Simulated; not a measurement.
## The hydrogen on a lattice site H_O in K2MoO4 (C2/m) at charge +2

How does the lattice of K2MoO4 (C2/m) respond to H_O at charge +2, and which states lie at the filling edge? The model is a cell of 56 host atoms with 1 O taken out and 1 H put in.

Main program and level: unnamed code; plane-wave PAW DFT, PBEsol; relaxation and single points of a defect supercell at fixed charge in a uniform background.

## 1. The starting structure

The cell holds 56 atoms: 16 K, 8 Mo, 31 O and 1 H. Its edges and angles: a = 9.638 Å, b = 11.282 Å, c = 13.703 Å, α = 44.1°, β = 91.4°, γ = 81.4°. It derives from K2MoO4 (space group C2/m). Nearest the centre at fractional (0.347, 0.728, 0.414): H29 at 0.00 Å, Mo23 at 1.77 Å, K9 at 2.75 Å, K1 at 2.76 Å, O55 at 2.87 Å, K5 at 2.87 Å, O36 at 2.89 Å, O43 at 2.90 Å. The cell carries charge +2.

Known beforehand: the electronic dielectric constant, (2.71, 2.75, 2.72), and the static one, principal values (5.40, 6.49, 13.84), from a response run on this crystal (DFPT, PBEsol) at that run's own cell.

The cell's shortest repeat is 9.6 Å.

The run is spin-polarised, with the moment locked to 1 μB.

## 2. Geometry, PBEsol

Each atom starts 0.05 Å or so off its site in a random direction. Forces are taken at one point at (¼, ¼, ¼). The cell holds 2 electrons fewer than the neutral one, with a uniform background that keeps it neutral on the whole. The electron count is odd, so at least one spin is unpaired; this run locks the moment at 1 μB.

A first try with fixed occupations did not converge (60 cycles in all, 1.9 min). This run has a Fermi–Dirac width of 0.01 eV.

Contents of qp2_M1.relax_smeared/input.yaml:

```yaml
crystal:
  lattice:
    - [-3.24276049, 6.0559037, 6.76040207]
    - [9.04886798, 0.0, 6.73828767]
    - [12.29162847, 6.0559037, -0.0221144]
  atoms:
    - { symbol: K, position: [0.13761593, 0.62723073, 0.36238407] }
    - { symbol: K, position: [0.13761593, 0.62723073, 0.86238407] }
    - { symbol: K, position: [0.63761593, 0.12723073, 0.36238407] }
    - { symbol: K, position: [0.63761593, 0.12723073, 0.86238407] }
    - { symbol: K, position: [0.36238407, 0.87276927, 0.13761593] }
    - { symbol: K, position: [0.36238407, 0.87276927, 0.63761593] }
    - { symbol: K, position: [0.86238407, 0.37276927, 0.13761593] }
    - { symbol: K, position: [0.86238407, 0.37276927, 0.63761593] }
    - { symbol: K, position: [0.20372179, 0.04731594, 0.29627821] }
    - { symbol: K, position: [0.20372179, 0.04731594, 0.79627821] }
    - { symbol: K, position: [0.70372179, 0.54731594, 0.29627821] }
    - { symbol: K, position: [0.70372179, 0.54731594, 0.79627821] }
    - { symbol: K, position: [0.29627821, 0.45268406, 0.20372179] }
    - { symbol: K, position: [0.29627821, 0.45268406, 0.70372179] }
    - { symbol: K, position: [0.79627821, 0.95268406, 0.20372179] }
    - { symbol: K, position: [0.79627821, 0.95268406, 0.70372179] }
    - { symbol: Mo, position: [0.47504714, 0.29941831, 0.02495286] }
    - { symbol: Mo, position: [0.47504714, 0.29941831, 0.52495286] }
    - { symbol: Mo, position: [0.97504714, 0.79941831, 0.02495286] }
    - { symbol: Mo, position: [0.97504714, 0.79941831, 0.52495286] }
    - { symbol: Mo, position: [0.02495286, 0.20058169, 0.47504714] }
    - { symbol: Mo, position: [0.02495286, 0.20058169, 0.97504714] }
    - { symbol: Mo, position: [0.52495286, 0.70058169, 0.47504714] }
    - { symbol: Mo, position: [0.52495286, 0.70058169, 0.97504714] }
    - { symbol: O, position: [0.41436176, 0.51096924, 0.34694589] }
    - { symbol: O, position: [0.41436176, 0.51096924, 0.84694589] }
    - { symbol: O, position: [0.91436176, 0.01096924, 0.34694589] }
    - { symbol: O, position: [0.91436176, 0.01096924, 0.84694589] }
    - { symbol: H, position: [0.34694589, 0.72772311, 0.41436176] }
    - { symbol: O, position: [0.34694589, 0.72772311, 0.91436176] }
    - { symbol: O, position: [0.84694589, 0.22772311, 0.41436176] }
    - { symbol: O, position: [0.84694589, 0.22772311, 0.91436176] }
    - { symbol: O, position: [0.08563824, 0.98903076, 0.15305411] }
    - { symbol: O, position: [0.08563824, 0.98903076, 0.65305411] }
    - { symbol: O, position: [0.58563824, 0.48903076, 0.15305411] }
    - { symbol: O, position: [0.58563824, 0.48903076, 0.65305411] }
    - { symbol: O, position: [0.15305411, 0.77227689, 0.08563824] }
    - { symbol: O, position: [0.15305411, 0.77227689, 0.58563824] }
    - { symbol: O, position: [0.65305411, 0.27227689, 0.08563824] }
    - { symbol: O, position: [0.65305411, 0.27227689, 0.58563824] }
    - { symbol: O, position: [0.13656592, 0.22467252, 0.36343408] }
    - { symbol: O, position: [0.13656592, 0.22467252, 0.86343408] }
    - { symbol: O, position: [0.63656592, 0.72467252, 0.36343408] }
    - { symbol: O, position: [0.63656592, 0.72467252, 0.86343408] }
    - { symbol: O, position: [0.36343408, 0.27532748, 0.13656592] }
    - { symbol: O, position: [0.36343408, 0.27532748, 0.63656592] }
    - { symbol: O, position: [0.86343408, 0.77532748, 0.13656592] }
    - { symbol: O, position: [0.86343408, 0.77532748, 0.63656592] }
    - { symbol: O, position: [0.47534799, 0.14239928, 0.02465201] }
    - { symbol: O, position: [0.47534799, 0.14239928, 0.52465201] }
    - { symbol: O, position: [0.97534799, 0.64239928, 0.02465201] }
    - { symbol: O, position: [0.97534799, 0.64239928, 0.52465201] }
    - { symbol: O, position: [0.02465201, 0.35760072, 0.47534799] }
    - { symbol: O, position: [0.02465201, 0.35760072, 0.97534799] }
    - { symbol: O, position: [0.52465201, 0.85760072, 0.47534799] }
    - { symbol: O, position: [0.52465201, 0.85760072, 0.97534799] }
  host:
    repeats: [1, 1, 1]
    atoms:
      - { symbol: K, position: [0.13761593, 0.62723073, 0.36238407] }
      - { symbol: K, position: [0.13761593, 0.62723073, 0.86238407] }
      # ... 54 more atoms of the perfect host
total_charge: 2
basis:
  ecutwfc: 420
  xc_grid: 2
hamiltonian:
  xc: pbesol
kpoints:
  mp_grid: { grid: [1, 1, 1], shift: [0.25, 0.25, 0.25] }
magnetization:
  spin_polarized: true
  initial_magnetization: 1
  spin_locking: { lock_magnetization: hard }
scf:
  occupations: { method: fermi_dirac, width: 0.01 }
  max_iter: 60
output:
  forces: true
  charged_corrections:
    epsilon: [2.71, 2.75, 2.72]
    static_epsilon: [[6.43, 0.0, -0.24], [0.0, 13.84, 0.0], [-0.24, 0.0, 5.46]]
    defect_position: [0.346946, 0.727723, 0.414362]
relax:
  f_tol: 0.02
  max_steps: 80
  random_displacement: { amplitude: 0.05, seed: 4033 }
checkpoint:
  write: "../qp2_M1.relax_smeared.run"
  compress: false
  write_wavefunctions: true
  write_every: 100000
```

The run is started by

```
$ dft run input.yaml --threads 4 --pin off --max-ram 7536MiB --backend cpu --events-out ev --progress --plain --runs-dir out
```

Numbers of over 12 decimals in the logs are rounded to 6 here.

The program printed:

```text
[... repeated set-up lines and file paths are left out, and long positions are rounded to six places ...]
Engine: dft, aarch64-unknown-linux-gnu
Pseudopotentials: kind: paw
Pseudopotential: K, paw, valence charge 9, recommended cutoff 420 eV (normal), K.paw
Pseudopotential: Mo, paw, valence charge 14, recommended cutoff 420 eV (normal), Mo.paw
Pseudopotential: O, paw, valence charge 6, recommended cutoff 420 eV (normal), O.paw
Pseudopotential: H, paw, valence charge 1, recommended cutoff 420 eV (normal), H.paw
Functional definition: PBEsol
  exchange = pbesol_x
  correlation = pbesol_c
Crystal: 56 atoms, lattice volume = 1005.578 Å³
Basis set: ecut = 420 eV, 19613 PW (Γ), exchange–correlation on 144×160×192 points (8 copies of the dense FFT grid, shifted against one another)
Bands: 277, of which v1, the nominal top of the filled ones, is band 221 counted from 1 (220 counted from 0)
Symmetry: 1 space group operations
k-points: 1
Non-local potential: K, projectors of the file, l = 0: 3, l = 1: 2, l = 2: 2
Non-local potential: Mo, projectors of the file, l = 0: 3, l = 1: 2, l = 2: 2, l = 3: 1
Non-local potential: O, projectors of the file, l = 0: 2, l = 1: 2, l = 2: 1
Non-local potential: H, projectors of the file, l = 0: 2, l = 1: 1
PAW form: soft (Blöchl's): semilocal exchange-correlation on the pseudo side does not see the compensation charge
PAW frozen core: K, regenerated for the run's functional, and the local potential with it (the file was generated under x = pbe(κ = 0.804, μ = 0.219515), c = pbe(β = 0.066725))
PAW frozen core: Mo, regenerated for the run's functional, and the local potential with it (the file was generated under x = pbe(κ = 0.804, μ = 0.219515), c = pbe(β = 0.066725))
PAW frozen core: O, regenerated for the run's functional, and the local potential with it (the file was generated under x = pbe(κ = 0.804, μ = 0.219515), c = pbe(β = 0.066725))
PAW one-centre angular grid: K, 110 points (default); XC on 64 Gauss nodes
PAW one-centre angular grid: Mo, 590 points (default); XC on 64 Gauss nodes
PAW one-centre angular grid: O, 110 points (default); XC on 64 Gauss nodes
PAW one-centre angular grid: H, 110 points (default); XC on 64 Gauss nodes
Initial density: superposition of atomic densities (chi_scale 0.1, normalization cell, long waves kept (reshape's long-wave potential 0.25 eV rms))
Starting moments: Σ|m| = 1 μB on 56 of 56 sites
Initial wavefunctions: pseudopotential atomic-orbital guess
Functional: x = pbesol(κ = 0.804, μ = 0.123457), c = pbesol(β = 0.046)
SCF iter   1: F=—  HF=-80858.594910 eV  |F-HF|=—  |Δ(HF+E_count)|=         —  Δρ=4.19e-2 (↑4.19e-2 ↓4.19e-2)  dr2=1.55e2  dr2_m=6.42e-2  M=1.000 μB ∫|m|=1.013 μB  β_m=0.30  ethr=3.10e-3  ⟨swp⟩=6.0  Hψ=2142  notcnv=0  defer=84
preconditioner: auto → Resta (q_TF=auto, 2.378 Å⁻¹)  ε∞=3.7  [insulator: Δε(μ)=0.036 eV  Ē_g=13.266 eV  σ=0.010 eV  W_gap=0.72  n_scr=232 (ndim 8)  ℏωp=21.7 eV  f_vac=0.001  D(μ)=24.28/eV (n_scr^D=156)  ε∞_Penn≈3.7]
spin=Collinear: Resta preconditioning applied to the charge; magnetization (m = ρ↑ − ρ↓) channel mixes plain (no charge-response kernel on spin).
SCF iter   2: F=—  HF=-80866.639284 eV  |F-HF|=—  |Δ(HF+E_count)|=    8.04e0  Δρ=2.38e-2 (↑2.36e-2 ↓2.38e-2)  dr2=4.39e1  dr2_m=3.09e-2  M=1.000 μB ∫|m|=1.033 μB  β_m=0.46  ethr=3.10e-3  ⟨swp⟩=3.0  Hψ=1076  notcnv=0  defer=104
SCF iter   3: F=—  HF=-80879.193962 eV  |F-HF|=—  |Δ(HF+E_count)|=    1.26e1  Δρ=8.65e-3 (↑8.65e-3 ↓8.56e-3)  dr2=5.00e0  dr2_m=9.30e-3  M=1.000 μB ∫|m|=1.115 μB  β_m=0.64  ethr=3.10e-3  ⟨swp⟩=6.5  Hψ=1001  notcnv=0  defer=104
SCF iter   4: F=—  HF=-80881.982931 eV  |F-HF|=—  |Δ(HF+E_count)|=    2.79e0  Δρ=4.23e-3 (↑4.04e-3 ↓4.23e-3)  dr2=6.80e-1  dr2_m=4.52e-3  M=1.000 μB ∫|m|=1.195 μB  β_m=0.73  ethr=1.13e-3  ⟨swp⟩=5.0  Hψ=938  notcnv=0  defer=104
SCF iter   5: F=—  HF=-80882.287074 eV  |F-HF|=—  |Δ(HF+E_count)|=   3.04e-1  Δρ=1.61e-3 (↑1.61e-3 ↓1.60e-3)  dr2=1.20e-1  dr2_m=3.10e-4  M=1.000 μB ∫|m|=1.221 μB  β_m=0.70  ethr=1.54e-4  ⟨swp⟩=4.5  Hψ=1383  notcnv=0  defer=104
SCF iter   6: F=—  HF=-80882.294971 eV  |F-HF|=—  |Δ(HF+E_count)|=         —  Δρ=6.57e-4 (↑6.09e-4 ↓6.57e-4)  dr2=2.31e-2  dr2_m=2.02e-4  M=1.000 μB ∫|m|=1.229 μB  β_m=0.70  ethr=2.73e-5  ⟨swp⟩=3.0  Hψ=904  notcnv=0  defer=104
SCF iter   7: F=—  HF=-80882.303369 eV  |F-HF|=—  |Δ(HF+E_count)|=   8.40e-3  Δρ=2.86e-4 (↑2.79e-4 ↓2.86e-4)  dr2=5.53e-3  dr2_m=1.99e-5  M=1.000 μB ∫|m|=1.231 μB  β_m=0.85  ethr=5.24e-6  ⟨swp⟩=3.0  Hψ=743  notcnv=0  defer=104
SCF iter   8: F=—  HF=-80882.307429 eV  |F-HF|=—  |Δ(HF+E_count)|=   4.06e-3  Δρ=1.35e-4 (↑1.09e-4 ↓1.35e-4)  dr2=6.84e-4  dr2_m=1.27e-5  M=1.000 μB ∫|m|=1.233 μB  β_m=0.79  ethr=1.25e-6  ⟨swp⟩=2.0  Hψ=750  notcnv=0  defer=104
SCF iter   9: F=—  HF=-80882.307718 eV  |F-HF|=—  |Δ(HF+E_count)|=   2.89e-4  Δρ=5.84e-5 (↑4.57e-5 ↓5.84e-5)  dr2=1.03e-4  dr2_m=3.64e-6  M=1.000 μB ∫|m|=1.233 μB  β_m=0.86  ethr=1.55e-7  ⟨swp⟩=2.0  Hψ=898  notcnv=0  defer=104
SCF iter  10: F=—  HF=-80882.307783 eV  |F-HF|=—  |Δ(HF+E_count)|=   6.50e-5  Δρ=2.62e-5 (↑2.62e-5 ↓2.45e-5)  dr2=2.26e-5  dr2_m=3.48e-7  M=1.000 μB ∫|m|=1.233 μB  β_m=0.76  ethr=2.33e-8  ⟨swp⟩=2.0  Hψ=890  notcnv=0  defer=104
SCF iter  11: F=—  HF=-80882.307789 eV  |F-HF|=—  |Δ(HF+E_count)|=   5.83e-6  Δρ=1.07e-5 (↑6.90e-6 ↓1.07e-5)  dr2=2.35e-6  dr2_m=3.09e-7  M=1.000 μB ∫|m|=1.233 μB  β_m=0.85  ethr=5.12e-9  ⟨swp⟩=2.0  Hψ=916  notcnv=0  defer=104
SCF iter  12: F=—  HF=-80882.307791 eV  |F-HF|=—  |Δ(HF+E_count)|=   1.87e-6  Δρ=3.78e-6 (↑3.34e-6 ↓3.78e-6)  dr2=4.08e-7  dr2_m=1.66e-8  M=1.000 μB ∫|m|=1.233 μB  β_m=0.84  ethr=5.34e-10  ⟨swp⟩=2.0  Hψ=888  notcnv=0  defer=104
SCF iter  13: F=—  HF=-80882.307791 eV  |F-HF|=—  |Δ(HF+E_count)|=   2.70e-7  Δρ=9.24e-6 (↑1.24e-6 ↓9.24e-6)  dr2=1.64e-6  dr2_m=1.82e-7  M=1.000 μB ∫|m|=1.233 μB  β_m=0.85  ethr=9.25e-11  ⟨swp⟩=1.0  Hψ=1532  notcnv=0
SCF iter  14: F=—  HF=-80882.307791 eV  |F-HF|=—  |Δ(HF+E_count)|=   4.68e-8  Δρ=1.11e-5 (↑4.63e-7 ↓1.11e-5)  dr2=2.20e-6  dr2_m=2.77e-7  M=1.000 μB ∫|m|=1.233 μB  β_m=0.87  ethr=9.25e-11  ⟨swp⟩=2.0  Hψ=793  notcnv=0
SCF iter  15: F=-80882.307791 eV  HF=-80882.307791 eV  |F-HF|=5.32e-8  |Δ(HF+E_count)|=   2.54e-8  Δρ=1.90e-6 (↑5.31e-7 ↓1.90e-6)  dr2=6.38e-8  dr2_m=7.22e-9  M=1.000 μB ∫|m|=1.233 μB  ethr=9.25e-11  ⟨swp⟩=2.0  Hψ=927  notcnv=0
SCF 1 converged in 15 iterations: F = -80882.307791 eV  dr2 = 6.38e-8
  greatest PAW one-centre occupation: 0.999 electrons in one spin orbital (limit 2), on the Mo atom at site 21 (counted from 0), in its partial waves of l = 0
[...]
SCF iter   7: F=—  HF=-80883.995298 eV  |F-HF|=—  |Δ(HF+E_count)|=   1.23e-6  Δρ=6.90e-6 (↑4.29e-6 ↓6.90e-6)  dr2=1.41e-6  dr2_m=1.80e-7  M=1.000 μB ∫|m|=1.242 μB  β_m=0.99  ethr=9.53e-10  ⟨swp⟩=2.0  Hψ=810  notcnv=0  defer=104
SCF iter   8: F=—  HF=-80883.995298 eV  |F-HF|=—  |Δ(HF+E_count)|=   5.01e-8  Δρ=3.16e-6 (↑1.50e-6 ↓3.16e-6)  dr2=3.78e-7  dr2_m=1.60e-8  M=1.000 μB ∫|m|=1.242 μB  β_m=0.99  ethr=3.20e-10  ⟨swp⟩=2.0  Hψ=881  notcnv=0  defer=104
SCF iter   9: F=—  HF=-80883.995298 eV  |F-HF|=—  |Δ(HF+E_count)|=   3.11e-8  Δρ=1.36e-6 (↑1.22e-6 ↓1.36e-6)  dr2=1.14e-7  dr2_m=3.19e-9  M=1.000 μB ∫|m|=1.242 μB  β_m=1.00  ethr=8.56e-11  ⟨swp⟩=2.0  Hψ=896  notcnv=0  defer=104
SCF iter  10: F=—  HF=-80883.995298 eV  |F-HF|=—  |Δ(HF+E_count)|=   1.51e-9  Δρ=5.43e-7 (↑4.35e-7 ↓5.43e-7)  dr2=3.40e-8  dr2_m=4.91e-10  M=1.000 μB ∫|m|=1.242 μB  β_m=1.00  ethr=2.58e-11  ⟨swp⟩=2.0  Hψ=896  notcnv=0  defer=104
iter 11 did not close the SCF: its close was put off for a magnetic moment that had not settled (scf_convergence_deferred on its scf_iter line)
SCF iter  11: F=-80883.995298 eV  HF=-80883.995298 eV  |F-HF|=3.57e-8  |Δ(HF+E_count)|=  4.66e-10  Δρ=1.65e-6 (↑2.97e-7 ↓1.65e-6)  dr2=4.49e-8  dr2_m=6.47e-9  M=1.000 μB ∫|m|=1.242 μB  β_m=1.00  ethr=7.70e-12  ⟨swp⟩=1.0  Hψ=1283  notcnv=0
iter 12 did not close the SCF: its close was put off for a magnetic moment that had not settled (scf_convergence_deferred on its scf_iter line)
SCF iter  12: F=-80883.995298 eV  HF=-80883.995298 eV  |F-HF|=4.34e-8  |Δ(HF+E_count)|=  6.84e-10  Δρ=1.70e-6 (↑2.63e-7 ↓1.70e-6)  dr2=5.06e-8  dr2_m=6.06e-9  M=1.000 μB ∫|m|=1.242 μB  β_m=1.00  ethr=7.70e-12  ⟨swp⟩=1.0  Hψ=1156  notcnv=0
iter 13 did not close the SCF: its close was put off for a magnetic moment that had not settled (scf_convergence_deferred on its scf_iter line)
SCF iter  13: F=-80883.995298 eV  HF=-80883.995298 eV  |F-HF|=1.77e-8  |Δ(HF+E_count)|=  9.46e-10  Δρ=1.08e-6 (↑2.06e-7 ↓1.08e-6)  dr2=2.04e-8  dr2_m=2.45e-9  M=1.000 μB ∫|m|=1.242 μB  β_m=0.92  ethr=7.70e-12  ⟨swp⟩=1.0  Hψ=1116  notcnv=0
SCF iter  14: F=-80883.995298 eV  HF=-80883.995298 eV  |F-HF|=1.69e-9  |Δ(HF+E_count)|=  7.28e-10  Δρ=3.08e-7 (↑8.66e-8 ↓3.08e-7)  dr2=2.12e-9  dr2_m=2.04e-10  M=1.000 μB ∫|m|=1.242 μB  ethr=4.63e-12  ⟨swp⟩=1.0  Hψ=1116  notcnv=0
the starting moments were not kept: 4 of 56 ended reversed and 0 kept their direction, counting a site from 0.1 of the cell's largest site moment. [...]
SCF 9 converged in 14 iterations: F = -80883.995298 eV  dr2 = 2.12e-9
relax step   9: F+E_penalty+E_count = -80883.99529759 eV  Δ(F+E_penalty+E_count) = -2.440e-4 eV  max|allowed force component| = 1.069e-2 eV/Å  Δτ_max = 0.0163 Å  (14 SCF iters, accepted)
NSCF: frozen V_eff on 1 k-points
the band table was solved once a step of the walk had ended and its energy, with any forces and stress, was formed, with the checks that follow a solve (2140 applications of the Hamiltonian). They found nothing against the state; [...]
SCF converged after 14 iterations
Stability checked in part: among states of this total moment the steps that led to this state did not find it unstable. No probe was made; neither looks for a lower state of another moment (fixed_total_moment; see scf.lower_state_search)
Magnetization: 1.0000 μB (221.0000 up, 220.0000 down)
Absolute magnetization: 1.2427 μB (∫|ρ↑−ρ↓|, with the PAW one-centre terms)
Spin contamination: 0.0014 ħ² per cell (⟨S²⟩ above its minimum at these occupations)
Per-site moments (μB) at R_I (Å): [(-7.829607106696878e-5, 1.081426), (-0.000143436, 1.111013), (-6.965734703719672e-5, 1.117912), [... 53 left out ...]
Free energy (F): -80883.995298 eV
Harris-Foulkes:  -80883.995298 eV  (|F-HF|=1.69e-9)
Internal energy: -80883.981891 eV  (E = F + TS)
E sigma→0 (E₀):  -80883.988595 eV
Entropy (-TS):   -0.013406 eV (-0.239 meV/atom)
Fermi energy:    3.360473 (↑ 4.909681, ↓ 3.360473) eV
--- Per-component energies (eV) ---
  E_band       = -4272.862203
  E_kinetic    = 12955.766598
  E_local      = -36185.391555  (includes V_loc(G=0)·N_el)
  E_nonlocal   = 2854.652380
  E_hartree    = 13064.857740
  E_xc         = -5829.726574
  E_vxc        = -7310.796873  (∫ρ·V_xc dr)
  E_paw        = -42044.057153  (= ΣΔE_a)
  E_vpaw       = -2716.883030  (= ΣTr[D̂ρ^β])
  E_aug_tail   = 0.074645  (compensation charges beyond the density's cutoff)
  E_ewald      = -25704.652455
  E_core_change = 4.494482  (= ΣΔE_core)
  E_smearing   = -0.013406  (= −TS)
  E_closure    = 0.000000  (closes the sum)
  E_deformation_potential = 26.006642  (in the stress; not in F)
  Σ components = -80883.995298   (vs F -80883.995298, Δ=0.00e0)
--- Forces (eV/Å), atoms counted from 1 ---
  atom   1  K      0.00043223     0.00001229    -0.00156888
  atom   2  K     -0.00295895     0.00058141    -0.00048790
  [... 2 atoms left out ...]
  atom   5  K     -0.00126184    -0.00282222     0.00086757
  [... 3 atoms left out ...]
  atom   9  K      0.00338042     0.00005267     0.00270157
  [... 4 atoms left out ...]
  atom  14  K     -0.00088997     0.00163722    -0.00053045
  [... 8 atoms left out ...]
  atom  23  Mo     0.00327142     0.00467937     0.00476561
  [... 5 atoms left out ...]
  atom  29  H     -0.00241458    -0.00163420    -0.00073753
  [... 3 atoms left out ...]
  atom  33  O      0.00215591    -0.00143928     0.00118649
  [... 2 atoms left out ...]
  atom  36  O     -0.00368161    -0.00286849     0.00048875
  [... 6 atoms left out ...]
  atom  43  O      0.00184424     0.00260534    -0.00517247
  [... 11 atoms left out ...]
  atom  55  O      0.00072492     0.00080212    -0.00198513
  [... 1 atom left out ...]
  max |Σ_I F_I| component: 7.01e-6 eV/Å
--- Charged-cell corrections in eV (Makov–Payne, q = +2.000 e, ε = [[6.430, 0.000, -0.240], [0.000, 13.840, 0.000], [-0.240, 0.000, 5.460]]) ---
  F (periodic)     = -80883.995298  (uncorrected; the corrections below are reported, never added to it)
  E_corr1          = +1.001471  (monopole, q²α_M/2ε̄L, of the cell on which ε is isotropic)
  F Makov-Payne    = -80882.993826  (F + E_corr1; no measured alignment; for a localised charge, not one spread in a band: unchecked)
  no potential alignment in this run, which stands beside a crystal: run the host's input off dft write-host-input, and read the two finished runs by dft place-levels (neither reads a slab, a wire or a sheet, whose cell leaves a vacuum)
--- Band table (eV) ---
  k-point 0 ↑: bands = ["-57.3792", "-56.6869", "-56.6727", "-56.6597", [... 269 left out ...] "11.8631", "11.9542", "11.9846", "12.0446"]
  k-point 0 ↓: bands = ["-57.3792", "-56.6934", "-56.6847", "-56.6715", [... 269 left out ...] "11.8711", "11.9626", "11.9911", "12.0516"]
--- Relaxed structure (9 steps of the walk, 9 accepted, 0 SCFs on fresh bases) ---
  F+E_penalty+E_count = -80883.99529759 eV   max|allowed force component| = 1.069e-2 eV/Å
  atoms:
    - { symbol: K, position: [0.125156, 0.624751, 0.357794] }
    - { symbol: K, position: [0.133994, 0.627667, 0.861139] }
    [... 2 atoms left out ...]
    - { symbol: K, position: [0.358335, 0.883804, 0.117188] }
    [... 3 atoms left out ...]
    - { symbol: K, position: [0.191586, 0.070920, 0.283656] }
    [... 4 atoms left out ...]
    - { symbol: K, position: [0.296896, 0.433018, 0.724988] }
    [... 8 atoms left out ...]
    - { symbol: Mo, position: [0.529726, 0.702674, 0.474789] }
    [... 5 atoms left out ...]
    - { symbol: H, position: [0.353314, 0.728894, 0.418523] }
    [... 3 atoms left out ...]
    - { symbol: O, position: [0.095304, 0.977717, 0.161130] }
    [... 2 atoms left out ...]
    - { symbol: O, position: [0.586683, 0.495240, 0.649333] }
    [... 6 atoms left out ...]
    - { symbol: O, position: [0.629104, 0.732185, 0.357871] }
    [... 11 atoms left out ...]
    - { symbol: O, position: [0.521868, 0.862902, 0.468125] }
    [... 1 atom left out ...]
```

Wall time 9.5 min (4 threads of Arm Neoverse V2, shared host); peak memory 3.2 GiB; 37 min of CPU time.

[end of part 1 of 2]

[Logs are printed without paths, hosts, clocks, repeated set-up lines and the standing remarks that a program may print on its own settings, such as how far it seeks lower states.]

[Hosts, paths, dates, database ids (printed as entryN), source tags and the programs' standing remarks are cut or masked in the printed files.]

[A defect's name tells the site on which it was built; relaxed atoms can leave that site.]

[For some hosts the program warned that the k-mesh of the response run may be too coarse for force constants and the static dielectric constant; such warnings are not shown here.]
